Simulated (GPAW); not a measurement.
## Core-hole calculation of the Br K edge in AgBr (Fm-3m)

What does one-electron theory with a core hole give for the Br K edge of AgBr (Fm-3m)?

Main program and level: GPAW 26.7.0; X-ray absorption from dipole matrix elements to empty bands, plane-wave PAW PBE.

The database entry behind the starting cell differs from later determinations by our own check (about 0.6 % short of the room-temperature cell), so it need not match the best structure at ambient conditions.

### Step 1. The structure

It takes space group Fm-3m (No. 225, cubic). The conventional cell has a = 5.740 Å, b = 5.740 Å, c = 5.740 Å, α = 90.00°, β = 90.00°, γ = 90.00°. Ag has 6 Br at 2.87 Å nearest. Br has 6 Ag at 2.87 Å nearest. Farther neighbours and most contacts between anions are not listed.

As a file:

```
Ag Br
1.0
     0.00000    2.87015    2.87015
     2.87015    0.00000    2.87015
     2.87015    2.87015    0.00000
Ag Br
1 1
Direct
  0.00000 0.00000 0.00000
  0.50000 0.50000 0.50000
```

### Step 2. The field without a hole

A plain self-consistent run shows whether there is a gap, which decides the set-up of the core-hole run.

Input file scf.py:

```python
import numpy as np
from ase import Atoms
from ase.parallel import parprint, paropen
from gpaw import GPAW, PW, FermiDirac, Mixer, MixerDif, setup_paths
from gpaw.test import gen
setup_paths.insert(0, '.')
gen('Br', name='nch1s', xcname='PBE', corehole=(1, 0, 0), write_xml=True)
from gpaw.mpi import world
world.barrier()

atoms = Atoms('AgBr',
    cell=[[0, 2.87015, 2.87015],
     [2.87015, 0, 2.87015],
     [2.87015, 2.87015, 0]],
    scaled_positions=[[0, 0, 0],
     [0.5, 0.5, 0.5]],
    pbc=True)
atoms.calc = calc = GPAW(legacy_gpaw=True, mode=PW(430), xc='PBE', setups={1: 'nch1s'},
    kpts={'size': (8, 8, 8), 'gamma': True}, occupations=FermiDirac(0.05),
    charge=0, mixer=Mixer(0.1, 5, 50), maxiter=150,
    convergence={'density': 0.0001}, txt='scf.txt')
energy = atoms.get_potential_energy() + calc.get_reference_energy()
ef = calc.get_fermi_level()
out = dict(energy=energy, fermi=ef, forces=atoms.get_forces().tolist())
parprint(f'all-electron energy {energy:.4f} eV, Fermi level {ef:.4f} eV')
ev = np.array([[calc.get_eigenvalues(k, s) for k in range(len(calc.get_ibz_k_points()))] for s in range(calc.get_number_of_spins())])
out['homo'], out['lumo'], out['counts'] = ev[ev < ef].max(), ev[ev > ef].min(), sorted(set((ev < ef).sum((0, 2)).tolist()))
out['filled'] = (ev[:, 0] < ef).sum(1).tolist()
import json
with paropen('out.json', 'w') as f:
    json.dump(out, f)
```

The run is started by

```sh
OMP_NUM_THREADS=1 mpirun -n 4 gpaw python scf.py
```

Numbers of over 12 decimals in the logs are rounded to 6 here.

The log of the run:

```text
Input parameters:
  convergence: {density: 0.0001}
  kpts: {gamma: True,
         size: (8, 8, 8)}
  maxiter: 150
  mixer: {backend: pulay,
          beta: 0.1,
          method: separate,
          nmaxold: 5,
          weight: 50}
  mode: {ecut: 430.0,
         name: pw}
  occupations: {fixmagmom: False,
                name: fermi-dirac,
                width: 0.05}
  setups: {1: nch1s}
  xc: PBE

Initialize ...

[... PAW data sets ...]

Reference energy: -215500.074961  # eV

Spin-paired calculation

[... convergence settings ...]
Symmetries present (total): 48
  [... symmetry matrices ...]

512 k-points: 8 x 8 x 8 Monkhorst-Pack grid + [1/16,1/16,1/16]
29 k-points in the irreducible part of the Brillouin zone
       k-points in crystal coordinates                weights
   0:     0.00000000    0.00000000    0.00000000          1/512
   1:     0.12500000    0.12500000    0.00000000          6/512
   2:     0.12500000    0.12500000    0.12500000          8/512
   3:     0.25000000    0.12500000    0.12500000         12/512
   4:     0.25000000    0.25000000    0.00000000          6/512
   5:     0.25000000    0.25000000    0.12500000         24/512
   6:     0.25000000    0.25000000    0.25000000          8/512
   7:     0.37500000    0.25000000   -0.37500000         24/512
   8:     0.37500000    0.25000000    0.12500000         24/512
   9:     0.37500000    0.25000000    0.25000000         24/512
          ...
  28:     0.50000000    0.50000000    0.50000000          4/512

Wave functions: Plane wave expansion
  Cutoff energy: 430.000 eV
  Number of coefficients (min, max): 941, 982
  Pulay-stress correction: 0.000000 eV/Ang^3 (de/decut=0.000000)
  Using FFTW library
  Wavefunction extrapolation:
    Improved wavefunction reuse through dual PAW basis

Occupation numbers: Fermi-Dirac:
  width: 0.0500  # eV

Eigensolver
   Davidson(niter=2)

Densities:
  Coarse grid: 20*20*20 grid
  Fine grid: 40*40*40 grid
  Total Charge: 0.000000

Density mixing:
  Method: separate
  Backend: pulay
  Linear mixing parameter: 0.1
  old densities: 5
  Width of damping distribution: 1.1
  Damping of long wavelength oscillations: 50

[... Hamiltonian set-up ...]
Number of atoms: 2
Number of atomic orbitals: 16
Number of bands in calculation: 16
Number of valence electrons: 24
Bands to converge: occupied

... initialized

Initializing position-dependent things.

Density initialized from atomic densities
Creating initial wave functions:
  16 bands from LCAO basis set

                Br

       Ag

Atomic positions and initial magnetic moments

Positions:
   0 Ag     0.000000    0.000000    0.000000    ( 0.0000,  0.0000,  0.0000)
   1 Br     2.870150    2.870150    2.870150    ( 0.0000,  0.0000,  0.0000)

Unit cell:
           periodic     x           y           z      points  spacing
  1. axis:    yes    0.000000    2.870150    2.870150    20     0.1657
  2. axis:    yes    2.870150    0.000000    2.870150    20     0.1657
  3. axis:    yes    2.870150    2.870150    0.000000    20     0.1657

  Lengths:   4.059005   4.059005   4.059005
  Angles:   60.000000  60.000000  60.000000

Effective grid spacing dv^(1/3) = 0.1808

iter:   1    -5.161856
iter:   2    -5.120372   -2.47  -1.63
iter:   3    -5.065307   -2.34  -1.70
iter:   4    -5.099321   -2.63  -1.94
iter:   5    -5.065131   -2.68  -2.05
iter:   6    -5.062794   -3.05  -2.67
iter:   7    -5.062363c  -4.44  -2.89
iter:   8    -5.062544c  -4.82  -3.46
iter:   9    -5.062361c  -4.89  -3.40
iter:  10    -5.062361c  -6.26  -4.48c
iter:  11    -5.062361c  -8.14c -4.80c

Converged after 11 iterations.

Dipole moment: (-0.000000, 0.000000, 0.000000) |e|*Ang

Energy contributions relative to reference atoms: (reference = -215500.074961)

Kinetic:        +12.328240
Potential:      -11.708666
External:        +0.000000
XC:              -5.709123
Entropy (-ST):   -0.000019
Local:           +0.027198
SIC:             +0.000000
--------------------------
Free energy:     -5.062371
Extrapolated:    -5.062361

Showing only first 2 kpts
 Kpt  Band  Eigenvalues  Occupancy
  0    10      2.21279    2.00000
  0    11      2.21279    2.00000
  0    12      4.82710    0.01249
  0    13     14.09629    0.00000

  1    10      2.30632    2.00000
  1    11      2.45573    2.00000
  1    12      6.01565    0.00000
  1    13     12.95627    0.00000

Fermi level: 4.57361

Gap: 0.654 eV
Transition (v -> c):
  (s=0, k=28, n=11, [0.50, 0.50, 0.50]) -> (s=0, k=0, n=12, [0.00, 0.00, 0.00])
Direct/indirect transitions are different
Direct gap: 2.614 eV
Transition at: (s=0, k=0, n=11, [0.00, 0.00, 0.00])

Forces in eV/Ang:
  0 Ag    0.00000   -0.00000   -0.00000
  1 Br    0.00000    0.00000    0.00000
Scalar-relativistic atomic PBE calculation for Br (Bromine, Z=35)
Core hole in 1s state (1s occupation: 2.0)
600 radial gridpoints.
|------------------------------------------------|
|------------------------------------------------|
[... the atom generator's iteration count ...]

Energy contributions:
-------------------------
Kinetic:    +2660.719673
XC:           -92.076357
Potential:  -5174.252914
-------------------------
Total:      -2605.609598

state      eigenvalue         ekin         rmax
-----------------------------------------------
1s^2.0 :  -489.075600   624.441945        0.028
2s^2.0 :   -63.658309   122.285581        0.159
2p^6.0 :   -56.176442   118.783820        0.127
3s^2.0 :    -8.744304    29.230806        0.484
3p^6.0 :    -6.376294    26.535940        0.481
3d^10.0:    -2.451924    21.461596        0.431
4s^2.0 :    -0.739423     4.268004        1.420
4p^5.0 :    -0.288869     2.746496        1.669
-----------------------------------------------
(units: Bohr and Hartree)

Generating PAW setup
Kinetic energy of the core from tauc = 2673.310105
Cutoffs:
rc(s)=2.100
rc(p)=2.100
rc(d)=2.100
rc(vbar)=1.890
rc(comp)=2.100
rc(nct)=2.100

Kinetic energy of the core states: 2638.451183
Charge: 0.0
Core electrons: 28.0
Valence electrons: 7.0
Pseudo-core charge: 0.341532
Shape function alpha=2.268
Pseudo-electron charge 7.967037
state    eigenvalue         norm
--------------------------------
4s(2) :    -0.739423     1.281786
*s    :     0.260577
4p(5) :    -0.288869     1.012387
*p    :     0.711131
*d    :     0.000000
--------------------------------

Diagonalizing with gridspacing h=0.050

state   all-electron     PAW
-------------------------------
4s:      -0.739423    -0.739830
4p:      -0.288869    -0.289260
*d:                    0.042394
*f:                    0.074501
-------------------------------
all-electron energy -215505.1373 eV, Fermi level 4.5736 eV
```

The job ended after 3.9 s (4 MPI ranks of Arm Neoverse V2, shared host; peak memory 0.17 GiB).

The mesh shows a gap of 0.65 eV, so the hole is first treated in a charged cell, without the excited electron.

### Step 3. Spectrum without a core hole, Br atom 2

Without a hole the spectrum is the empty density of states of the right symmetry on the absorber, weighted by matrix elements. It needs only the small cell and serves as the baseline. The data set with a hole of occupation 0 only carries the core orbital.

The absorber has 6 Ag at 2.87 Å (octahedral, site symmetry m-3m).

Input file xas.py:

```python
import numpy as np
from ase import Atoms
from ase.parallel import parprint, paropen
from gpaw import GPAW, PW, FermiDirac, Mixer, MixerDif, setup_paths
from gpaw.test import gen
setup_paths.insert(0, '.')
gen('Br', name='nch1s', xcname='PBE', corehole=(1, 0, 0), write_xml=True)
from gpaw.mpi import world
world.barrier()

atoms = Atoms('AgBr',
    cell=[[0, 2.87015, 2.87015],
     [2.87015, 0, 2.87015],
     [2.87015, 2.87015, 0]],
    scaled_positions=[[0, 0, 0],
     [0.5, 0.5, 0.5]],
    pbc=True)
atoms.calc = calc = GPAW(legacy_gpaw=True, mode=PW(430), xc='PBE', setups={1: 'nch1s'},
    kpts={'size': (8, 8, 8), 'gamma': True}, occupations=FermiDirac(0.02),
    charge=0, mixer=Mixer(0.1, 5, 50), maxiter=150,
    convergence={'density': 0.0001}, txt='scf.txt')
energy = atoms.get_potential_energy() + calc.get_reference_energy()
ef = calc.get_fermi_level()
out = dict(energy=energy, fermi=ef, forces=atoms.get_forces().tolist())
parprint(f'all-electron energy {energy:.4f} eV, Fermi level {ef:.4f} eV')
ev = np.array([[calc.get_eigenvalues(k, s) for k in range(len(calc.get_ibz_k_points()))] for s in range(calc.get_number_of_spins())])
out['homo'], out['lumo'], out['counts'] = ev[ev < ef].max(), ev[ev > ef].min(), sorted(set((ev < ef).sum((0, 2)).tolist()))
out['filled'] = (ev[:, 0] < ef).sum(1).tolist()

from ase.units import Ha
from gpaw.xas import dipole_matrix_elements
nb = int(calc.get_number_of_electrons() / 2) + 31
top = nb
nscf = calc.fixed_density(kpts={'size': (6, 6, 6), 'gamma': True},
    convergence={'eigenstates': 1.0}, txt='nscf.txt')
nscf.diagonalize_full_hamiltonian(nbands=nb)
cell = atoms.cell.array
ops = [cell.T @ U.T @ np.linalg.inv(cell.T) for U in nscf.wfs.kd.symmetry.op_scc]
filled = [12]  # bands filled in the ground state, by spin
E = np.arange(-25, 34, 0.1)
fwhm = np.interp(E, [4, 25], [2.52, 3.5])
Y, X, zero, highest = 0, 0, 1e9, 1e9
for spin in range(nscf.get_number_of_spins()):
    wfs = nscf.wfs
    A = dipole_matrix_elements(wfs.setups[1])
    eps = np.zeros((wfs.kd.nibzkpts, nb))
    d = np.zeros((3, A.shape[1], wfs.kd.nibzkpts, nb), complex)
    for kpt in wfs.kpt_u:
        if kpt.s == spin and 1 in kpt.P_ani:
            eps[kpt.k] = kpt.eps_n * Ha
            d[:, :, kpt.k] = (kpt.weight * wfs.nspins / 2) ** 0.5 * np.inner(A, kpt.P_ani[1])
    world.sum(eps)
    world.sum(d)
    T = np.einsum('amkn,bmkn->abkn', d, d.conj()).real
    T = sum(np.einsum('ai,ijkn,bj->abkn', R, T, R) for R in ops) / len(ops)
    empty = np.ones_like(eps, bool) & (np.arange(nb) >= filled[spin])
    zero, highest = min(zero, eps[empty].min()), min(highest, eps[:, top - 1].min())
    lines = [(eps, T, empty)] if spin == 0 else lines + [(eps, T, empty)]
for eps, T, empty in lines:
    f = np.einsum('aakn->akn', T).reshape(3, -1)
    x = eps.ravel() - zero
    w = np.interp(x, E, fwhm) / 2.35482
    g = np.exp(-0.5 * ((E[:, None] - x) / w) ** 2) / (w * (2 * np.pi) ** 0.5)
    Y = Y + (f * empty.ravel()) @ g.T
    X = X + (f * ~empty.ravel()) @ g.T
out.update(E=E.round(2).tolist(), xas=Y.tolist(), xes=X.tolist(), zero=zero, valid=highest - zero, nk=len(eps), nb=nb)
for i in range(0, len(E), 10):
    parprint(f'{E[i]:7.2f}', *(f'{v:10.3e}' for v in Y[:, i]))
import json
with paropen('out.json', 'w') as f:
    json.dump(out, f)
```

The run is started by

```sh
OMP_NUM_THREADS=1 mpirun -n 4 gpaw python xas.py
```

The log of the run:

```text
Input parameters:
  convergence: {density: 0.0001}
  kpts: {gamma: True,
         size: (8, 8, 8)}
  maxiter: 150
  mixer: {backend: pulay,
          beta: 0.1,
          method: separate,
          nmaxold: 5,
          weight: 50}
  mode: {ecut: 430.0,
         name: pw}
  occupations: {fixmagmom: False,
                name: fermi-dirac,
                width: 0.02}
  setups: {1: nch1s}
  xc: PBE

Initialize ...

[...]
*p    :     0.711131
*d    :     0.000000
--------------------------------

Diagonalizing with gridspacing h=0.050

state   all-electron     PAW
-------------------------------
4s:      -0.739423    -0.739830
4p:      -0.288869    -0.289260
*d:                    0.042394
*f:                    0.074501
-------------------------------
all-electron energy -215505.1373 eV, Fermi level 4.5235 eV
[...]
32.00  6.570e-08  6.570e-08  6.570e-08
  33.00  7.591e-08  7.591e-08  7.591e-08
[key lines of the parts left out:]
Converged after 11 iterations.
Dipole moment: (-0.000000, 0.000000, 0.000000) |e|*Ang
Free energy:     -5.062369
Fermi level: 4.52351
```

Run time: 12 s. Hardware: 4 MPI ranks; peak memory 0.27 GiB.

The Br K spectrum, Br atom 2, no core hole (energy from the lowest empty level; intensity scaled to a mean of 1 over the first 20 eV):

```
E (eV)  intensity
  -2.0       0.00
  -1.5       0.00
  -1.0       0.01
  -0.5       0.03
   0.0       0.07
   0.5       0.16
   1.0       0.29
   1.5       0.50
   2.0       0.73
   2.5       0.96
   3.0       1.12
   3.5       1.18
   4.0       1.17
   4.5       1.16
   5.0       1.24
   5.5       1.43
   6.0       1.71
   6.5       1.99
   7.0       2.15
   7.5       2.10
   8.0       1.85
   8.5       1.50
   9.0       1.16
   9.5       0.92
  10.0       0.76
  10.5       0.66
  11.0       0.58
  11.5       0.52
  12.0       0.47
  12.5       0.45
  13.0       0.46
  13.5       0.50
  14.0       0.57
  14.5       0.66
  15.0       0.76
  15.5       0.87
  16.0       0.98
  16.5       1.09
  17.0       1.17
  17.5       1.21
  18.0       1.20
  18.5       1.12
  19.0       1.03
  19.5       0.95
  20.0       0.91
  20.5       0.93
  21.0       0.99
  21.5       1.05
  22.0       1.09
  22.5       1.10
  23.0       1.09
  23.5       1.07
  24.0       1.05
  24.5       1.07
  25.0       1.13
  25.5       1.23
  26.0       1.34
  26.5       1.44
  27.0       1.50
  27.5       1.49
  28.0       1.42
  28.5       1.32
  29.0       1.21
  29.5       1.10
  30.0       1.01
  30.5       0.94
  31.0       0.88
  31.5       0.87
  32.0       0.88
```

Main maxima below 30 eV (height): 7.2 eV (2.16), 17.6 eV (1.22), 22.4 eV (1.10) and 27.2 eV (1.50). A K edge sees empty p states on the absorber.

The same matrix elements for filled bands give the Br K emission of Br atom 2 (ground-state approximation; energy from the lowest empty level, largest value 1):

```
E (eV)  emission
-24.00      0.00
-23.25      0.00
-22.50      0.00
-21.75      0.00
-21.00      0.00
-20.25      0.00
-19.50      0.00
-18.75      0.00
-18.00      0.00
-17.25      0.00
-16.50      0.00
-15.75      0.00
-15.00      0.00
-14.25      0.00
-13.50      0.00
-12.75      0.00
-12.00      0.00
-11.25      0.00
-10.50      0.00
 -9.75      0.00
 -9.00      0.00
 -8.25      0.01
 -7.50      0.06
 -6.75      0.22
 -6.00      0.53
 -5.25      0.87
 -4.50      1.00
 -3.75      0.91
 -3.00      0.81
 -2.25      0.78
 -1.50      0.70
 -0.75      0.49
  0.00      0.25
  0.75      0.09
  1.50      0.02
  2.25      0.00
  3.00      0.00
```

Emission maxima: -4.6 eV (1.00).

### Step 4. Supercell without a hole, the energy reference

The photon energy needs a difference of total energies, so the cell and mesh of the coming hole run are first run without a hole.

scf.py: that of step 2 with these lines changed.

```diff
@@ -10,11 +10,21 @@
 
-atoms = Atoms('AgBr',
-    cell=[[0, 2.87015, 2.87015],
-     [2.87015, 0, 2.87015],
-     [2.87015, 2.87015, 0]],
+atoms = Atoms('Ag6Br6',
+    cell=[[2.87015, 5.7403, 2.87015],
+     [5.7403, -2.87015, -2.87015],
+     [-2.87015, 5.7403, -2.87015]],
     scaled_positions=[[0, 0, 0],
-     [0.5, 0.5, 0.5]],
+     [0.5, 0.33333333, 0.16666667],
+     [0, 0.66666667, 0.33333333],
+     [0, 0.33333333, 0.66666667],
+     [0.5, 0.66666667, 0.83333333],
+     [0.5, 0, 0.5],
+     [0.75, 0, 0.75],
+     [0.25, 0.33333333, 0.91666667],
+     [0.75, 0.66666667, 0.08333333],
+     [0.75, 0.33333333, 0.41666667],
+     [0.25, 0.66666667, 0.58333333],
+     [0.25, 0, 0.25]],
     pbc=True)
-atoms.calc = calc = GPAW(legacy_gpaw=True, mode=PW(430), xc='PBE', setups={1: 'nch1s'},
-    kpts={'size': (8, 8, 8), 'gamma': True}, occupations=FermiDirac(0.05),
+atoms.calc = calc = GPAW(legacy_gpaw=True, mode=PW(430), xc='PBE', setups={6: 'nch1s'},
+    kpts={'size': (3, 3, 3), 'gamma': True}, occupations=FermiDirac(0.02),
     charge=0, mixer=Mixer(0.1, 5, 50), maxiter=150,
```

The run is started by

```sh
OMP_NUM_THREADS=1 mpirun -n 4 gpaw python scf.py
```

The log of the run:

```text
Input parameters:
  convergence: {density: 0.0001}
  kpts: {gamma: True,
         size: (3, 3, 3)}
  maxiter: 150
  mixer: {backend: pulay,
          beta: 0.1,
          method: separate,
          nmaxold: 5,
          weight: 50}
  mode: {ecut: 430.0,
         name: pw}
  occupations: {fixmagmom: False,
                name: fermi-dirac,
                width: 0.02}
  setups: {6: nch1s}
  xc: PBE

Initialize ...

[...]
4s(2) :    -0.739423     1.281786
*s    :     0.260577
4p(5) :    -0.288869     1.012387
*p    :     0.711131
*d    :     0.000000
--------------------------------

Diagonalizing with gridspacing h=0.050

state   all-electron     PAW
-------------------------------
4s:      -0.739423    -0.739830
4p:      -0.288869    -0.289260
*d:                    0.042394
*f:                    0.074501
-------------------------------
all-electron energy -1293030.8209 eV, Fermi level 4.5082 eV
[key lines of the parts left out:]
Converged after 11 iterations.
Dipole moment: (-0.000000, 0.000000, -0.000000) |e|*Ang
Free energy:    -30.375488
Fermi level: 4.50818
```

Wall time 31 s (4 MPI ranks); peak memory 0.26 GiB; 2 min of CPU time.

Reference energy: -1293030.821 eV with the cores included.

(Part 1 of 3 ends here.)

[Banner, clock and machine lines of the logs are left out without a mark of their own.]

[Logs are printed without paths, hosts, clocks, repeated set-up lines and the standing remarks that a program may print on its own settings, such as how far it seeks lower states.]

[Hosts, paths, dates, database ids (printed as entryN), source tags and the programs' standing remarks are cut or masked in the printed files.]

[Lists of maxima count a maximum above −3 eV only where it reaches 4 % of the highest in the window and stands out from its surroundings by 2 % of it (1.5 % where it reaches 55 %); shoulders and weaker maxima are passed over, and of the rest the first, up to two pre-edge ones and the few strongest are named.]
